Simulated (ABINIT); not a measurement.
Planning a run of ABINIT 10.8.3 on TlBiSe2 (R-3m). The input:

```
acell 3*1.0 Angstrom
rprim 
  2.141164201300 1.236201728000 7.584980690000
  -2.141164201300 1.236201728000 7.584980690000
  0.000000000000 -2.472403456000 7.584980690000
ntypat 3
znucl 81 83 34
natom 4
typat 1 2 3 3
xred 
  0.500000000000 0.500000000000 0.500000000000
  0.000000000000 0.000000000000 0.000000000000
  0.738803630000 0.738803630000 0.738803630000
  0.261196370000 0.261196370000 0.261196370000
pp_dirpath "pseudos"
pseudos "Tl.upf, Bi.upf, Se.upf"
ecut 48
ngkpt 4 4 4
nshiftk 1
shiftk 0 0 0
kptopt 1
chksymbreak 0
iscf -2
irdden 1
istwfk *1
nband 94
nbdbuf 8
tolwfr 1e-09
nstep 60
prtvol 0
indata_prefix "in"
outdata_prefix "out"
tmpdata_prefix "tmp"
```

```sh
OMP_NUM_THREADS=1 mpirun -n 13 abinit run.abi > log
```

Q: How long will it take on 13 MPI ranks of Arm Neoverse V1, shared host, and how much memory?

It took 68 s; on shared hardware allow 34 s to 2.3 min. Peak host memory was 2.3 GiB.

[Paths, hosts, dates, memory and timing lines, banners, echoed tables and standing remarks are left out of the program output.]

[Logs are printed without paths, hosts, clocks, repeated set-up lines and the standing remarks that a program may print on its own settings, such as how far it seeks lower states.]

[Runs of the session that timed out or met a known fault of the program may be left out.]

[Hosts, paths, dates, database ids (printed as entryN), source tags and the programs' standing remarks are cut or masked in the printed files.]

[G0W0 gaps are taken among the corrected bands and points alone; a level outside them can change the order at an edge.]

[Where the unnamed code stands beside ABINIT at settings called matched, ABINIT's density can come from a denser mesh and the files from another edition; pairs whose starting gaps differed by over 0.03 eV were left out, so agreement reads better than it is.]
